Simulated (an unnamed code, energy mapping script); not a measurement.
# Spin model of MnCuO2 (Crednerite) from collinear orders, part 2 of 2

Wanted: the magnetic order of MnCuO2 (Crednerite), its couplings and an estimate of its ordering temperature, by PBE+U (6/4 eV).

PBE with U = 6 eV on Cu d and U = 4 eV on Mn d, ortho-atomic projectors; plane waves, U on orthogonalised atomic orbitals unless named otherwise, collinear spin, no spin–orbit coupling.

So far. Step 4 (Order 1: parallel, cell A of 8 atoms): The run ends ferromagnetic.

The database entry behind the starting cell differs from later determinations by our own check (a about 1 % short, old inner coordinates), so it need not match the best structure at ambient conditions.

**5. Run 2 (compensated +−; cell A, 8 atoms)**

This order reverses 2 of the 2 neighbours at 2.88 Å and 2 of the 4 neighbours at 3.12 Å, counted for an average magnetic atom.

File input.yaml:

```yaml
crystal:
  lattice:
    - [-2.765, 1.442, 0.0]
    - [-2.765, -4.326, 0.0]
    - [-1.486705075, 0.0, 5.707548688]
  atoms:
    - { symbol: Mn, position: [0.5, 0.5, 0.0], spin: 4.5 }
    - { symbol: Mn, position: [0.0, 0.0, 0.0], spin: -4.5 }
    - { symbol: Cu, position: [0.75, 0.25, 0.5] }
    - { symbol: Cu, position: [0.25, 0.75, 0.5] }
    - { symbol: O, position: [0.876, 0.292, 0.143] }
    - { symbol: O, position: [0.376, 0.792, 0.143] }
    - { symbol: O, position: [0.624, 0.208, 0.857] }
    - { symbol: O, position: [0.124, 0.708, 0.857] }
magnetization:
  spin_polarized: true
kpoints:
  mp_grid: { grid: [8, 5, 4] }
hamiltonian:
  xc: pbe
  hubbard:
    sites:
      - { species: Cu, l: d, u_eff: 6.0 }
      - { species: Mn, l: d, u_eff: 4.0 }
      - { site: 0, l: d, u_eff: 4.0, starting_ns: [{ spin: up, occupation_matrix: mn1_major }, { spin: down, occupation_matrix: mn1_minor }] }
      - { site: 1, l: d, u_eff: 4.0, starting_ns: [{ spin: up, occupation_matrix: mn1_minor }, { spin: down, occupation_matrix: mn1_major }] }
      - { site: 2, l: d, u_eff: 6.0, starting_ns: [{ spin: up, occupation_matrix: cu2_major }, { spin: down, occupation_matrix: cu2_minor }] }
      - { site: 3, l: d, u_eff: 6.0, starting_ns: [{ spin: up, occupation_matrix: cu2_major }, { spin: down, occupation_matrix: cu2_minor }] }
    projectors: ortho-atomic
    occupation_matrices:
      mn1_major:
        matrix:
          - [0.99, 0.003, 0.0, -0.007, 0.0]
          - [0.003, 0.986, 0.0, 0.012, 0.0]
          - [0.0, 0.0, 0.684, 0.0, -0.233]
          - [-0.007, 0.012, 0.0, 0.977, 0.0]
          - [0.0, 0.0, -0.233, 0.0, 0.814]
      mn1_minor:
        matrix:
          - [0.076, 0.002, 0.0, 0.013, 0.0]
          - [0.002, 0.107, 0.0, -0.039, 0.0]
          - [0.0, 0.0, 0.248, 0.0, 0.12]
          - [0.013, -0.039, 0.0, 0.141, 0.0]
          - [0.0, 0.0, 0.12, 0.0, 0.185]
      cu2_major:
        matrix:
          - [0.932, -0.004, 0.0, -0.002, 0.0]
          - [-0.004, 0.998, 0.0, 0.0, 0.0]
          - [0.0, 0.0, 0.997, 0.0, 0.0]
          - [-0.002, 0.0, 0.0, 0.995, 0.0]
          - [0.0, 0.0, 0.0, 0.0, 0.997]
      cu2_minor:
        matrix:
          - [0.928, -0.002, 0.0, -0.001, 0.0]
          - [-0.002, 0.998, 0.0, 0.0, 0.0]
          - [0.0, 0.0, 0.998, 0.0, 0.0]
          - [-0.001, 0.0, 0.0, 0.995, 0.0]
          - [0.0, 0.0, 0.0, 0.0, 0.996]
scf:
  occupations: { method: fermi_dirac, width: 0.05 }
output:
  eigenvalues: true
  write_density: true
  write_potential: true
  elf: true
  volumetric_format: npy
```

Started as:

```
$ dft run input.yaml --threads 4 --pin off --max-ram 8192MiB --backend cpu --events-out ev --progress --plain --runs-dir out
```

Numbers of over 12 decimals in the logs are rounded to 6 here.

Log:

```text
Warning: crystal.symmetry: narrowed to the stabiliser of the occupation matrices — unitary ops 2 → 2, anti-unitary 2 → 0; lowered by the specified shells (site 2, l: d), (site 3, l: d); largest admitted image defect 4.4e-16, smallest excluded 4.0e-3 — at a rounding scale rather than a splitting's, so precision (not physics) most likely lowered the group: (i) a fixed point transcribed at too few decimals — re-emit the block at full precision (to 7 decimals or more, rounded to nearest) from a symmetrised source (a converged report's `n_mat` / `n_mat_spinor`) (of a frozen-density pass: in the run whose state it reads); [rest of the remark cut]
[...]
Crystal: 8 atoms, lattice volume = 91.027 Å³
Basis set: ecut = 420 eV, 1771 PW (Γ)
Bands: 61, of which v1, the nominal top of the filled ones, is band 46 counted from 1 (45 counted from 0)
Symmetry: 2 space group operations
[...]
k-points: 82 of 160
[...]
Starting moments: Σ|m| = 9 μB on 2 of 8 sites
Starting magnetic order: antiferromagnet; a translation exchanges its spin sublattices: spin-degenerate at every k-point
[...]
SCF iter   1: F=—  HF=-23309.964896 eV  |F-HF|=—  |Δ(HF+E_count)|=         —  Δρ=6.56e-2 (↑6.56e-2 ↓6.56e-2)  dr2=9.44e0  dr2_m=8.97e-1  M=0.000 μB ∫|m|=7.780 μB  β_m=0.30  ethr=3.10e-3  ⟨swp⟩=5.5  Hψ=33019  notcnv=0  defer=128
[...]
SCF iter  15: F=-23309.511365 eV  HF=-23309.511365 eV  |F-HF|=9.14e-9  |Δ(HF+E_count)|=   5.94e-8  Δρ=2.70e-6 (↑2.70e-6 ↓2.63e-6)  dr2=1.48e-8  dr2_m=1.72e-9  M=-0.000 μB ∫|m|=7.808 μB  ethr=5.70e-11  ⟨swp⟩=1.9  Hψ=25023  notcnv=0
SCF 1 converged in 15 iterations: F = -23309.511365 eV  dr2 = 1.48e-8
[...]
SCF converged after 15 iterations
[...]
Magnetization: -0.0000 μB (46.0000 up, 46.0000 down)
Absolute magnetization: 7.8190 μB (∫|ρ↑−ρ↓|, with the PAW one-centre terms)
[...]
Per-site moments (μB) at R_I (Å): [(3.046721, 0.738364), (-3.046721, 0.738364), (6.98254879735651e-8, 0.840952), (6.982548814451661e-8, 0.840952), (0.033341, 0.738364), (-0.033341, 0.738364), (-0.033341, 0.738364), (0.033341, 0.738364)]
Free energy (F): -23309.511365 eV
[...]
Internal energy: -23309.511357 eV  (E = F + TS)
E sigma→0 (E₀):  -23309.511361 eV
Entropy (-TS):   -0.000008 eV (-0.001 meV/atom)
Fermi energy:    11.208183 eV
[...]
--- Specified on-site occupations, and those of the state reported ---
  electrons in the specified blocks: 30.0840 specified, 30.1509 found
[...]
--- Band table (eV; the first three rows and the last of 164) ---
  k-point 0 ↑: bands = [... 42 lower, 8.2957, 8.9944, 9.0854, 10.4601, 11.5885, 13.0933, 13.9174, 14.2040, ... 11 higher]
  k-point 1 ↑: bands = [... 42 lower, 8.3209, 9.0599, 9.0890, 10.4973, 12.1528, 13.2610, 13.7764, 14.1826, ... 11 higher]
  k-point 2 ↑: bands = [... 42 lower, 8.4748, 9.0910, 9.1920, 10.5116, 12.7891, 13.5491, 13.5918, 14.0937, ... 11 higher]
  k-point 81 ↓: bands = [... 42 lower, 8.5686, 9.1590, 9.2499, 10.1199, 12.8486, 13.1607, 14.0026, 14.4093, ... 11 higher]
Occupation matrices written to <dir>
```

Wall time 28 s (4 threads of Arm Neoverse V1, shared host); peak memory 1 GiB.

Spin moment in the sphere by atom:

```csv
atom,spin moment in the sphere (μB)
Mn1,3.05
Mn2,-3.05
Cu3,0.00
Cu4,0.00
O5,0.03
O6,-0.03
O7,-0.03
O8,0.03
```

The run ends antiferromagnetic, 90.26 meV a magnetic atom below the parallel order of its cell.

Spin density in the ab plane at fractional z = 0.000, with atoms of Mn within 0.2 Å of it.

Values in e/Å³, 23 rows by 16 columns, each cell a mean:
```
-5.7 -4.6 -2.4 -0.9 -0.3 -0.1  0.0  0.0  0.0  0.0  0.0 -0.1 -0.3 -1.0 -2.5 -4.6
-2.5 -2.3 -1.4 -0.6 -0.2 -0.1  0.0  0.0  0.0  0.0  0.0 -0.1 -0.2 -0.5 -1.1 -1.9
-0.8 -0.8 -0.6 -0.3 -0.1  0.0  0.0  0.0  0.0  0.0  0.0  0.0 -0.1 -0.2 -0.4 -0.6
-0.2 -0.2 -0.2 -0.1  0.0  0.0  0.0  0.0  0.0  0.0  0.0  0.0  0.0 -0.1 -0.1 -0.2
-0.1  0.0  0.0  0.0  0.0  0.0  0.0  0.0  0.0  0.0  0.0  0.0  0.0  0.0  0.0  0.0
 0.0  0.0  0.0  0.0  0.0  0.0  0.0  0.0  0.0  0.0  0.0  0.0  0.0  0.0  0.0  0.0
 0.0  0.0  0.0  0.0  0.0  0.0  0.1  0.1  0.1  0.1  0.1  0.0  0.0  0.0  0.0  0.0
 0.0  0.0  0.0  0.0  0.1  0.1  0.2  0.3  0.3  0.3  0.2  0.1  0.1  0.0  0.0  0.0
 0.0  0.0  0.0  0.0  0.1  0.4  0.8  1.3  1.3  1.0  0.6  0.3  0.1  0.1  0.0  0.0
 0.0  0.0  0.0  0.1  0.3  0.7  1.8  3.2  3.7  3.0  1.7  0.7  0.3  0.1  0.0  0.0
 0.0  0.0  0.0  0.1  0.4  1.0  2.8  5.4  6.7  5.5  2.9  1.1  0.4  0.1  0.0  0.0
 0.0  0.0  0.0  0.1  0.4  1.1  3.0  5.6  7.0  5.6  2.9  1.1  0.4  0.1  0.0  0.0
 0.0  0.0  0.0  0.1  0.3  0.8  1.9  3.3  4.1  3.5  1.9  0.8  0.3  0.1  0.0  0.0
 0.0  0.0  0.0  0.1  0.2  0.4  0.7  1.2  1.5  1.5  0.9  0.4  0.2  0.1  0.0  0.0
 0.0  0.0  0.0  0.0  0.1  0.1  0.2  0.3  0.4  0.4  0.3  0.2  0.1  0.0  0.0  0.0
 0.0  0.0  0.0  0.0  0.0  0.0  0.1  0.1  0.1  0.1  0.1  0.0  0.0  0.0  0.0  0.0
 0.0  0.0  0.0  0.0  0.0  0.0  0.0  0.0  0.0  0.0  0.0  0.0  0.0  0.0  0.0  0.0
 0.0  0.0  0.0  0.0  0.0  0.0  0.0  0.0  0.0  0.0  0.0  0.0  0.0  0.0  0.0  0.0
-0.2 -0.2 -0.1 -0.1  0.0  0.0  0.0  0.0  0.0  0.0  0.0  0.0  0.0 -0.1 -0.1 -0.2
-0.7 -0.5 -0.4 -0.2 -0.1  0.0  0.0  0.0  0.0  0.0  0.0  0.0 -0.1 -0.2 -0.5 -0.7
-2.2 -1.8 -1.0 -0.5 -0.2 -0.1  0.0  0.0  0.0  0.0  0.0 -0.1 -0.2 -0.5 -1.3 -2.1
-5.3 -4.3 -2.4 -0.9 -0.3 -0.1  0.0  0.0  0.0  0.0  0.0 -0.1 -0.3 -0.9 -2.3 -4.4
-7.6 -6.1 -3.2 -1.2 -0.4 -0.1  0.0  0.0  0.0  0.0  0.0 -0.1 -0.4 -1.1 -3.2 -6.1
```
Columns run along a (3.1 Å), rows up along b (5.1 Å). Atoms in or near the plane, at fractional coordinates: Mn at (0.50, 0.50), Mn at (0.00, 0.00).

ELF in the ab plane at fractional z = 0.000, with atoms of Mn within 0.2 Å of it. It is the smooth field of the valence electrons, not physical close to the nuclei.

Ten even steps from '_' (0.08) to '@' (0.90):
```
@@@@##++..____..________::++##@@
%%%%**--..__::--::..____..--**##
++++--..__..==++++--..____..--==
....______::++****++::________..
__________::++****++--__________
--::..____..--++++==::______..::
++++--..____..::--::..______::==
****++::____________________--++
****++::______......________::++
++++==..__..--++++==--..____..--
::--::__..--**%%%%##**--..____..
__..____..++##@@@@@@##++::______
________::++%%@@@@@@%%++::______
________::++##@@@@@@##++..____..
::..____..--**##%%%%**--..__::--
++--..____..--==++++--..__..==++
**++::________......______::++**
**++--____________________::++**
++==::______..::--::..____..--++
--::..______::==++++--..____..::
____________--++****++::________
....________::++****++::______..
++==--..____..--++++==..__..--++
%%##**--..____..::--::__..--**%%
@@@@##++::________..____..++##@@
@@@@%%++::______________::++%%@@
```
Columns run along a (3.1 Å), rows up along b (5.1 Å). Atoms in or near the plane, at fractional coordinates: Mn at (0.50, 0.50), Mn at (0.00, 0.00).

**6. Order 3: parallel, cell B of 8 atoms**

A new cell needs its own zero of energy.

This run holds the same structure in another cell (a 3.118 → 2.884 Å, b 5.134 → 5.530 Å, c 5.898 → 6.024 Å, α 82.2 → 102.3°, β 77.1 → 103.8°, γ 85.0 → 90.0°).

input.yaml, as its differences from that of step 5:

```diff
@@ -2,14 +2,14 @@
   lattice:
-    - [-2.765, 1.442, 0.0]
-    - [-2.765, -4.326, 0.0]
-    - [-1.486705075, 0.0, 5.707548688]
+    - [0.0, 2.884, 0.0]
+    - [5.53, 0.0, 0.0]
+    - [-1.278294925, -1.442, -5.707548688]
   atoms:
+    - { symbol: Mn, position: [0.0, 0.0, 0.0], spin: 4.5 }
     - { symbol: Mn, position: [0.5, 0.5, 0.0], spin: 4.5 }
-    - { symbol: Mn, position: [0.0, 0.0, 0.0], spin: -4.5 }
     - { symbol: Cu, position: [0.75, 0.25, 0.5] }
     - { symbol: Cu, position: [0.25, 0.75, 0.5] }
-    - { symbol: O, position: [0.876, 0.292, 0.143] }
-    - { symbol: O, position: [0.376, 0.792, 0.143] }
-    - { symbol: O, position: [0.624, 0.208, 0.857] }
-    - { symbol: O, position: [0.124, 0.708, 0.857] }
+    - { symbol: O, position: [0.9285, 0.3445, 0.857] }
+    - { symbol: O, position: [0.4285, 0.8445, 0.857] }
+    - { symbol: O, position: [0.5715, 0.1555, 0.143] }
+    - { symbol: O, position: [0.0715, 0.6555, 0.143] }
 magnetization:
@@ -17,3 +17,3 @@
 kpoints:
-  mp_grid: { grid: [8, 5, 4] }
+  mp_grid: { grid: [9, 5, 9] }
 hamiltonian:
@@ -25,3 +25,3 @@
       - { site: 0, l: d, u_eff: 4.0, starting_ns: [{ spin: up, occupation_matrix: mn1_major }, { spin: down, occupation_matrix: mn1_minor }] }
-      - { site: 1, l: d, u_eff: 4.0, starting_ns: [{ spin: up, occupation_matrix: mn1_minor }, { spin: down, occupation_matrix: mn1_major }] }
+      - { site: 1, l: d, u_eff: 4.0, starting_ns: [{ spin: up, occupation_matrix: mn1_major }, { spin: down, occupation_matrix: mn1_minor }] }
       - { site: 2, l: d, u_eff: 6.0, starting_ns: [{ spin: up, occupation_matrix: cu2_major }, { spin: down, occupation_matrix: cu2_minor }] }
@@ -62,5 +62 @@
   eigenvalues: true
-  write_density: true
-  write_potential: true
-  elf: true
-  volumetric_format: npy
```

Log:

```text
[...]
Crystal: 8 atoms, lattice volume = 91.027 Å³
Basis set: ecut = 420 eV, 1775 PW (Γ)
Bands: 61, of which v1, the nominal top of the filled ones, is band 46 counted from 1 (45 counted from 0)
Symmetry: 8 space group operations
[...]
k-points: 115 of 405
[...]
Starting moments: Σ|m| = 9 μB on 2 of 8 sites
[...]
k-point 1 ↑: bands = [... 42 lower, 7.7713, 8.1173, 8.4460, 8.5113, 8.9877, 9.3133, 10.4551, 11.5036, ... 11 higher]
  k-point 2 ↑: bands = [... 42 lower, 7.7391, 8.2468, 8.4988, 8.7490, 9.1112, 9.1958, 10.4531, 11.4771, ... 11 higher]
  k-point 114 ↓: bands = [... 42 lower, 12.9735, 13.0204, 14.0829, 14.1626, 14.2016, 14.5521, 14.5587, 14.5799, ... 11 higher]
Occupation matrices written to <dir>
[key lines of the parts left out:]
SCF converged after 17 iterations
Magnetization: 7.9846 μB (49.9923 up, 42.0077 down)
Free energy (F): -23309.331085 eV
Fermi energy:    11.508349 eV
```

The job ended after 42 s (4 threads; peak memory 1.2 GiB; 2.7 min of CPU time).

The run ends ferromagnetic. For each magnetic atom its energy differs from the parallel run of the first cell by 0.28 meV, an error that one common reference would have brought in.

**7. Run 4 (compensated +−; cell B, 8 atoms)**

This order reverses 0 of the 2 neighbours at 2.88 Å and 4 of the 4 neighbours at 3.12 Å, counted for an average magnetic atom.

input.yaml, as its differences from that of step 6:

```diff
@@ -7,3 +7,3 @@
     - { symbol: Mn, position: [0.0, 0.0, 0.0], spin: 4.5 }
-    - { symbol: Mn, position: [0.5, 0.5, 0.0], spin: 4.5 }
+    - { symbol: Mn, position: [0.5, 0.5, 0.0], spin: -4.5 }
     - { symbol: Cu, position: [0.75, 0.25, 0.5] }
@@ -25,3 +25,3 @@
       - { site: 0, l: d, u_eff: 4.0, starting_ns: [{ spin: up, occupation_matrix: mn1_major }, { spin: down, occupation_matrix: mn1_minor }] }
-      - { site: 1, l: d, u_eff: 4.0, starting_ns: [{ spin: up, occupation_matrix: mn1_major }, { spin: down, occupation_matrix: mn1_minor }] }
+      - { site: 1, l: d, u_eff: 4.0, starting_ns: [{ spin: up, occupation_matrix: mn1_minor }, { spin: down, occupation_matrix: mn1_major }] }
       - { site: 2, l: d, u_eff: 6.0, starting_ns: [{ spin: up, occupation_matrix: cu2_major }, { spin: down, occupation_matrix: cu2_minor }] }
```

Log:

```text
[...]
Crystal: 8 atoms, lattice volume = 91.027 Å³
Basis set: ecut = 420 eV, 1775 PW (Γ)
Bands: 61, of which v1, the nominal top of the filled ones, is band 46 counted from 1 (45 counted from 0)
Symmetry: 4 space group operations
[...]
k-points: 115 of 405
[...]
Starting moments: Σ|m| = 9 μB on 2 of 8 sites
[...]
k-point 1 ↑: bands = [... 42 lower, 8.9267, 9.1233, 9.3248, 10.6281, 11.7111, 13.0943, 13.9795, 14.2736, ... 11 higher]
  k-point 2 ↑: bands = [... 42 lower, 8.9896, 9.1179, 9.3158, 10.6147, 12.0351, 13.0608, 13.9846, 14.2527, ... 11 higher]
  k-point 114 ↓: bands = [... 42 lower, 8.6321, 8.9600, 9.7530, 10.1814, 12.4547, 13.3775, 13.7555, 14.2369, ... 11 higher]
Occupation matrices written to <dir>
[key lines of the parts left out:]
SCF converged after 16 iterations
Magnetization: 0.0000 μB (46.0000 up, 46.0000 down)
Free energy (F): -23309.384739 eV
Fermi energy:    11.157186 eV
```

The job ended after 36 s (4 threads; peak memory 1.3 GiB; 2.4 min of CPU time).

The run ends antiferromagnetic, 27.23 meV a magnetic atom below the parallel order of its cell.

**8. From energies to couplings**

Each energy difference is a sum of couplings weighted by the pairs that the order reverses. A few near shells are fitted to the differences by least squares. Energies are those extrapolated to zero occupation width, not the free energies F.

Energies from the parallel order of the same cell:

```
                   order  atoms  energy (meV a magnetic atom)  moments (μB)  moments kept as typed  opposed neighbours at 2.88, 3.12 Å
      parallel in cell A      8                          0.00          3.10                    yes                                0, 0
compensated +− in cell A      8                        -90.26          3.05                    yes                                2, 2
      parallel in cell B      8                          0.00          3.11                    yes                                0, 0
compensated +− in cell B      8                        -27.23          3.07                    yes                                0, 4
```

Fitted to E = −Σ J e·e over ordered pairs of unit vectors (J > 0 favours parallel moments):

```csv
pair,distance (Å),neighbours,J (meV)
Mn–Mn,2.88,2,-19.2
Mn–Mn,3.12,4,-3.40
```

These orders cannot tell some unfitted shells from fitted ones: the value at 2.88 Å holds J(2.88) + J(5.53) − 0.5 J(5.90) and the value at 3.12 Å holds J(3.12) + J(5.13) + 0.5 J(5.90); other unfitted shells add to the values wholly or in part. No temperature is drawn.

Limits of this fit: some orders are gapless and others have a gap.

**9. Outcome**

```yaml
lowest_order_tried: compensated +− in cell A
largest_fitted_value_a_combination_of_shells_mn_mn_at_2p88_a: -19.2 meV
```

What this shows: Of the orders tried, MnCuO2 (Crednerite) prefers the order “compensated +− in cell A” under PBE+U (6/4 eV), with 2 of 2 neighbours at 2.88 Å and 2 of 4 neighbours at 3.12 Å opposed. How the layers stack magnetically is not fixed by these couplings. Orders that were not tried, spirals among them, may lie lower. The largest fitted value is -19 meV, at 2.88 Å. It is a combination of shells that these orders cannot split, so neither its size nor its sign can be laid on that pair alone. The orders also reverse pairs at 5.13, 5.53 and 5.90 Å, which are not fitted, so the fitted values hold their part too. No fitted order reverses the pairs at 5.77 Å, so their coupling is unknown and is set to zero in the model. 2 energy differences fix 2 couplings with none to spare, so the fit tests nothing. In the fitted orders moments change by up to 1.9 % against the parallel run of the same cell, so their size stays put. With a near shell that the orders cannot separate, no temperature is given. The fit is in doubt: some orders are gapless and others have a gap. The couplings are then rough, the small ones most of all. The program narrowed the symmetry for the carried occupation matrices. Where that marks an ordered orbital filling, bonds of one length need not share one coupling; each fitted J is a mean over the bonds that the orders reverse.

[Logs and program files are shortened in this print: banners, set-up blocks, solver, clock and traceback lines can be left out without a mark of their own.]

[Logs are printed without paths, hosts, clocks, repeated set-up lines and the standing remarks that a program may print on its own settings, such as how far it seeks lower states.]

[Hosts, paths, dates, database ids (printed as entryN), source tags and the programs' standing remarks are cut or masked in the printed files.]

[Where a cell is said to come from a database of computed structures, the database is the Materials Project.]
